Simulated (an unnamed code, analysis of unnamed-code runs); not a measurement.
# AlN (P6_3mc): Al_N, q = 0, part 2 of 2

Wanted: the geometry of Al_N at charge 0 in AlN (P6_3mc), and the states that it brings. We take a cell of 72 host atoms with 1 N taken out and 1 Al put in.

unnamed code; plane-wave PAW DFT, PBE; relaxation and single points of a defect supercell.

So far: The starting structure; Relaxation, PBE.

## 3. Levels and charges at this geometry

Level of this step: plane-wave PAW DFT, PBE; single point of a neutral defect supercell on the structure relaxed with PBE; PAW set soft_1 (unnamed code).

Defect states can disperse in a cell of this size, so the energy is taken again at a 2×2×2 shifted mesh, on the relaxed structure. This run also reports how far each state near the gap is spread.

The sampling is now a 2×2×2 shifted mesh.

The input, q0.point/input.yaml:

```yaml
crystal:
  checkpoint: "../q0.relax_smeared.run"
  host: checkpoint
basis:
  ecutwfc: 420
  xc_grid: 2
hamiltonian:
  xc: pbe
  pseudopotentials: { kind: paw, paw: { folder: soft_1 } }
kpoints:
  mp_grid: { grid: [2, 2, 2], shift: [0.5, 0.5, 0.5] }
scf:
  occupations: { method: fermi_dirac, width: 0.01 }
  max_iter: 60
output:
  forces: true
  eigenvalues: true
  charged_corrections:
    epsilon: [4.49, 4.49, 4.72]
    static_epsilon: [8.15, 8.15, 9.65]
    defect_position: [0.555556, 0.444444, 0.440382]
  eigenstates: { localisation: true }
  populations: true
  band_densities: [{ bands: [v1, v1] }, { bands: [c1, c1] }]
  write_density: true
  write_potential: true
  volumetric_format: npy
  elf: true
checkpoint:
  read: "../q0.relax_smeared.run"
  write: "../q0.point.run"
  compress: false
  write_wavefunctions: false
  write_every: 100000
```

Run with:

```sh
> dft run input.yaml --threads 4 --pin off --max-ram 7536MiB --backend cpu --events-out ev --progress --plain --runs-dir out
```

Numbers of over 12 decimals in the logs are rounded to 6 here.

Log:

```text
[...]
crystal.checkpoint: the structure is that of <dir>, a `relax` run, at its step 19: its result, under pbe at a charge of 0 e; 72 atoms read, 0 with a starting moment; crystal.structure_sha256 for this input is
[...]
Crystal: 72 atoms, lattice volume = 766.132 Å³
Basis set: ecut = 420 eV, 14913 PW (Γ), exchange–correlation on 128×128×144 points (8 copies of the dense FFT grid, shifted against one another)
Bands: 215, of which v1, the nominal top of the filled ones, is band 143 counted from 1 (142 counted from 0)
Symmetry: 1 space group operations
[...]
k-points: 4 of 8 (time reversal used)
[...]
Stability of the state it starts from, as read at its close in the unpolarized treatment: not read negative (Ritz values of 1 − χ₀K, real part plus size of imaginary part, from 1.2 to 3.3, by its mixing steps under no symmetry)
[...]
iter 1 solved again at ethr=9.32e-5 eV; its pass at ethr=3.10e-3 eV (dr2=2.67e-1 eV) is discarded
[...]
SCF iter   9: F=-33415.238361 eV  HF=-33415.238361 eV  |F-HF|=4.18e-9  |Δ(HF+E_count)|=   1.68e-8  Δρ=1.11e-6  dr2=1.08e-8  ethr=3.50e-11  ⟨swp⟩=12.0  Hψ=4653  notcnv=0
SCF 1 converged in 9 iterations: F = -33415.238361 eV  dr2 = 1.08e-8
[...]
SCF converged after 9 iterations
Free energy (F): -33415.238361 eV
[...]
Internal energy: -33415.236774 eV  (E = F + TS)
E sigma→0 (E₀):  -33415.237567 eV
Entropy (-TS):   -0.001587 eV (-0.022 meV/atom)
Fermi energy:    9.611945 eV
[...]
--- Forces (eV/Å), atoms counted from 1 ---
  atom   1  Al     0.00516357     0.01539928     0.15434040
  atom   2  Al     0.05274599    -0.03146414     0.03409923
  atom   3  N      0.02293449    -0.09494481    -0.02125471
  [... 7 atoms left out ...]
  atom  11  N      0.13048125     0.00352455    -0.10064227
  [... 14 atoms left out ...]
  atom  26  Al    -0.13166877    -0.01352197     0.01619859
  atom  27  N      0.02114324     0.09132827    -0.06092711
  [... 5 atoms left out ...]
  atom  33  Al    -0.00645025     0.01139273     0.06477651
  atom  34  Al    -0.20616346     0.06121224     0.13443256
  atom  35  Al     0.06229335    -0.04413400    -0.15674079
  [... 1 atom left out ...]
  atom  37  Al     0.03982373    -0.02132538     0.06900233
  [... 20 atoms left out ...]
  atom  58  Al    -0.01766531     0.11005060     0.02785981
  [... 8 atoms left out ...]
  atom  67  N      0.10710157     0.04613469    -0.03371191
  [... 5 atoms left out ...]
  max |Σ_I F_I| component: 4.78e-5 eV/Å
--- Band table (eV) ---
[...]
[... further k-points left out ...]
--- Löwdin populations: 72 sites ---
  site symbol       q [e]
     0     Al      1.9227
     1     Al      1.9171
     2      N      5.9635
  [... 7 atoms left out ...]
    10      N      6.0057
  [... 14 atoms left out ...]
    25     Al      2.1018
    26      N      6.0148
  [... 5 atoms left out ...]
    32     Al      2.1310
    33     Al      2.2185
    34     Al      3.3126
  [... 1 atom left out ...]
    36     Al      1.9252
  [... 20 atoms left out ...]
    57     Al      2.1319
  [... 8 atoms left out ...]
    66      N      5.9450
  [... 5 atoms left out ...]
  spilling = 0.007903 (of n_electrons = 286.000000)
--- Band densities, each state counted as filled ---
  window                                       electrons  max residual (eV)  cut levels
  bands: [v1, v1]                               2.000000             1.5e-9           0
  bands: [c1, c1]                               2.000000             9.5e-5           0
```

Wall time 50 s (4 threads of Arm Neoverse V1, shared host); peak memory 3.1 GiB.

In the SCF lines HF is the Harris–Foulkes energy and dr2 the Hartree energy of the density residual, in eV; the loop may stop once dr2 is under the threshold and the program's other checks hold. Hψ counts applications of the Hamiltonian.

Under PBE at a 2×2×2 shifted mesh the largest force component on this structure is 0.23 eV/Å, so it isn't at rest in these settings.

From eigenstates.tsv, first k-point; energies on the run's zero. The participation number counts the atoms that a state is spread over, of 72; bands count from 0.

```tsv
spin	band	energy (eV)	occupation	participation	largest share on	share
both	137	6.613	2.00	35.4	N39	0.06
both	138	6.691	2.00	37.3	N36	0.06
both	139	6.736	2.00	38.4	N36	0.06
both	140	6.770	2.00	36.2	Al35	0.09
both	141	9.396	2.00	8.3	Al35	0.29
both	142	9.563	1.99	7.5	Al35	0.30
both	143	9.655	0.03	7.3	Al35	0.31
both	144	11.997	0.00	40.9	Al34	0.08
both	145	12.098	0.00	58.4	Al35	0.05
both	146	12.203	0.00	45.1	Al58	0.08
both	147	12.331	0.00	55.6	Al58	0.04
```

Under PBE at the first k-point of a 2×2×2 shifted mesh, the highest filled state is spread over 7 of 72 atoms, and the lowest empty one, 0.09 eV above it, is spread over 7 of 72 atoms.

Valence electrons by atom (Löwdin), nearest atoms first, with the excess over far atoms of the same element, which can also hold differences between inequivalent host sites (the log counts sites from 0):

```tsv
atom	distance from the centre (Å)	electrons	excess
Al35	0.37	3.313	1.390
Al26	2.09	2.102	0.179
Al58	2.18	2.132	0.209
Al34	2.24	2.219	0.295
Al33	2.63	2.131	0.208
N67	3.02	5.945	-0.071
Al37	3.04	1.925	0.002
N3	3.06	5.964	-0.053
```

Smooth density of the highest filled band in the ac plane at fractional y = 0.444, through the centre, with atoms of Al and N within 0.45 Å of it.

Ten steps, logarithmic in the rise over the least value, from '_' (0.00 Å⁻³) to '@' (0.14 Å⁻³), each cell a mean:
```
________........____________..______________::--..__
__________::==::____________________________....____
__________::--..____________________________________
____________________________________________________
________________..__________________________________
______________________....__________________________
__________________..::::..__________________________
__________________..::....::::::____________________
____________________..--==++==--____....____________
________________..--++**##**++--__::--::..__________
::::::..____....::++##%%%%%%**--::==++==::__..____..
==----==--::++==--**%%@@@@@@**--++**##**--::==----==
++==++**##**@@##--**%%@@@@%%++==##%%%%**--++%%####**
++====**%%##@@%%--++##@@%%**::++%%@@%%##--++@@%%##**
------==++--++++::--++****----**@@@@%%**----**++--==
....::::::__::..__..------++##%%@@%%##++--__....__..
______..________________--**%%%%%%##**==::__________
______________________..--**######++--..____________
________________________::--======::......__________
________________________________..::::::..__________
________________________________..::::..____________
________________________________....________________
____________________________________________________
________..____________________________________..____
```
Columns run along a (9.4 Å), rows up along c (10.0 Å). Atoms in or near the plane, at fractional coordinates: Al at (0.23, 0.25), N at (0.22, 0.44), Al at (0.21, 0.75), N at (0.21, 0.94), Al at (0.55, 0.18), Al at (0.56, 0.41), Al at (0.55, 0.74), N at (0.55, 0.95), Al at (0.89, 0.25), N at (0.90, 0.44), Al at (0.89, 0.76), N at (0.89, 0.94).

Smooth density of the lowest empty band in the ac plane at fractional y = 0.444, through the centre, with atoms of Al and N within 0.45 Å of it.

Values in units of 1e-2 Å⁻³, 13 rows by 16 columns, each cell a mean:
```
0.0 0.0 0.0 0.1 0.1 0.0 0.0 0.0 0.0 0.0 0.0 0.0 0.0 0.2 0.4 0.0
0.0 0.0 0.0 0.0 0.0 0.0 0.0 0.0 0.0 0.0 0.0 0.0 0.0 0.1 0.2 0.1
0.0 0.0 0.0 0.0 0.0 0.0 0.0 0.0 0.0 0.0 0.0 0.0 0.1 0.1 0.0 0.0
0.0 0.0 0.0 0.0 0.0 0.0 0.0 0.0 0.0 0.0 0.1 0.1 0.0 0.0 0.0 0.0
0.0 0.0 0.0 0.0 0.0 0.1 0.2 0.2 0.1 0.0 0.1 0.1 0.0 0.0 0.0 0.0
0.1 0.1 0.0 0.0 0.0 0.3 1.0 1.0 0.4 0.2 1.1 0.9 0.2 0.1 0.0 0.0
0.4 0.3 0.6 0.8 1.1 0.3 1.9 3.0 1.6 0.8 3.8 3.4 0.6 0.7 0.7 0.8
0.3 0.3 0.9 1.3 1.7 0.2 1.5 2.9 0.9 0.7 3.5 3.0 0.6 1.1 1.6 1.0
0.1 0.1 0.1 0.0 0.1 0.2 0.7 1.2 0.6 0.4 1.1 0.8 0.2 0.1 0.1 0.0
0.0 0.0 0.0 0.0 0.0 0.1 0.2 0.3 0.1 0.1 0.1 0.1 0.0 0.0 0.0 0.0
0.0 0.0 0.0 0.0 0.0 0.0 0.0 0.0 0.0 0.0 0.1 0.1 0.0 0.0 0.0 0.0
0.0 0.0 0.0 0.0 0.0 0.1 0.0 0.0 0.0 0.0 0.0 0.0 0.1 0.0 0.0 0.0
0.0 0.0 0.0 0.0 0.0 0.0 0.0 0.0 0.0 0.0 0.0 0.0 0.0 0.0 0.1 0.0
```
Columns run along a (9.4 Å), rows up along c (10.0 Å). Atoms in or near the plane, at fractional coordinates: Al at (0.23, 0.25), N at (0.22, 0.44), Al at (0.21, 0.75), N at (0.21, 0.94), Al at (0.55, 0.18), Al at (0.56, 0.41), Al at (0.55, 0.74), N at (0.55, 0.95), Al at (0.89, 0.25), N at (0.90, 0.44), Al at (0.89, 0.76), N at (0.89, 0.94).

ELF in the ac plane at fractional y = 0.444, through the centre, with atoms of Al and N within 0.45 Å of it. It is the smooth field of the valence electrons, not physical close to the nuclei.

Ten even steps from '_' (0.03) to '@' (0.97), each cell a mean:
```
**::==%%%%==++%%##--..**%%##--++%%##--::**%%##==**%%
++..--####::--####--..++%%**::++%%**::::**%%++::++%%
--..::**%%%%%%##++::__--**%%%%%%##==....==##%%%%%%##
..__..--##%%##++::____..--**%%##==..____..==##%%##++
::::::....::....::::::::....::::..::::--::..........
++++++==__..__..++******--______::++******--__..__::
######**::____::**######==______--########++______++
**####**--____--++****++==..____--++******==..__..++
==++++--..____..::----::::::::::::::--====::..__..::
::::::..____..........::------------::::......____..
......::--======::..--**##******####++::..--====--::
==..::**########++::++%%%%##**##@@@@##----##%%######
**::==%%%%==++%%**--**@@%%++::++%%@@%%====%%##==**%%
**::--####::==##++::++%%**......**%%**--==##**::==%%
==..::**%%%%%%##==..--**++..::__++##++::::**%%%%%%##
..____--**%%%%**--..::++########%%**--....++%%%%##++
..........::::........--##@@@@@@%%==........::::::..
++++++==________::--::::==##%%##++::::--==..__..__::
######**::____..****++==::....__..==++**##==______++
**##****--____--**####**==__..__::**######++..__..++
==++++--..____::==++****==______::++****++--..__..--
::--::..________..------::::::::::::----::..______..
......::--==--::........::==**++--::......::--====--
==..--**%%######++....--**########++....==**####%%##
```
Columns run along a (9.4 Å), rows up along c (10.0 Å). Atoms in or near the plane, at fractional coordinates: Al at (0.23, 0.25), N at (0.22, 0.44), Al at (0.21, 0.75), N at (0.21, 0.94), Al at (0.55, 0.18), Al at (0.56, 0.41), Al at (0.55, 0.74), N at (0.55, 0.95), Al at (0.89, 0.25), N at (0.90, 0.44), Al at (0.89, 0.76), N at (0.89, 0.94).

From the caveats of place-levels on the PBE run of this state at a 2×2×2 shifted mesh, each cut to its opening words:

- charge 0: the far atoms show a dipole or second moment of the defect's charge, for which the correction takes or leaves out 0.095 eV: further moments aren't read, and [...]
- charge 0: its displacements don't fall off away from the defect: farther atoms stand 0.052 Å off the host's places

## 4. Summary of results

- charge: 0
- total moment: none, the run has no spin polarisation
- energy over the lowest state of this charge, uncorrected: 0.37 eV
- energy gained in the first finished relaxation of this state as set up: 10.41 eV, from the randomly displaced start
- largest displacement from the ideal sites: 0.72 Å
- neighbours of Al35: Al 2.27, Al 2.31, Al 2.33, Al 2.38, N 2.93, N 3.00, N 3.03 Å
- move of Al35 off its site: 0.38 Å
- highest filled state at the first k-point: spread over 7 of 72 atoms
- lowest empty state at the first k-point: 0.09 eV above it, spread over 7 of 72 atoms

In words: At charge 0 the cell relaxes by 10.41 eV from its start (a figure that depends in part on that start) in its first finished relaxation; after the last one (PBE) atoms stand up to 0.72 Å from the ideal sites; at the first k-point the highest filled state is spread over 7 of 72 atoms and the lowest empty one lies 0.09 eV above it. place-levels (PBE) holds charge 0 at 2 μB (lowest) and 0 μB (0.37 eV over the lowest), and puts (0/−1) at 3.17 eV above the valence top, with a gap of 4.02 eV. Another run of this charge, with another spin or start, lies 0.37 eV lower under PBE at a 2×2×2 shifted mesh, so this is not the ground state. The energy fell by 10.409 eV from the randomly displaced start; against the sites as typed, Al33 ends farthest off, by 0.72 Å, once the mean shift is taken out. Keep in mind: PBE makes the gap too small and tends to spread out bound carriers; force components of up to 0.23 eV/Å remain in a run at the final settings.

[Logs are printed without paths, hosts, clocks, repeated set-up lines and the standing remarks that a program may print on its own settings, such as how far it seeks lower states.]

[Hosts, paths, dates, database ids (printed as entryN), source tags and the programs' standing remarks are cut or masked in the printed files.]

[A defect's name tells the site on which it was built; relaxed atoms can leave that site.]

[For some hosts the program warned that the k-mesh of the response run may be too coarse for force constants and the static dielectric constant; such warnings are not shown here.]
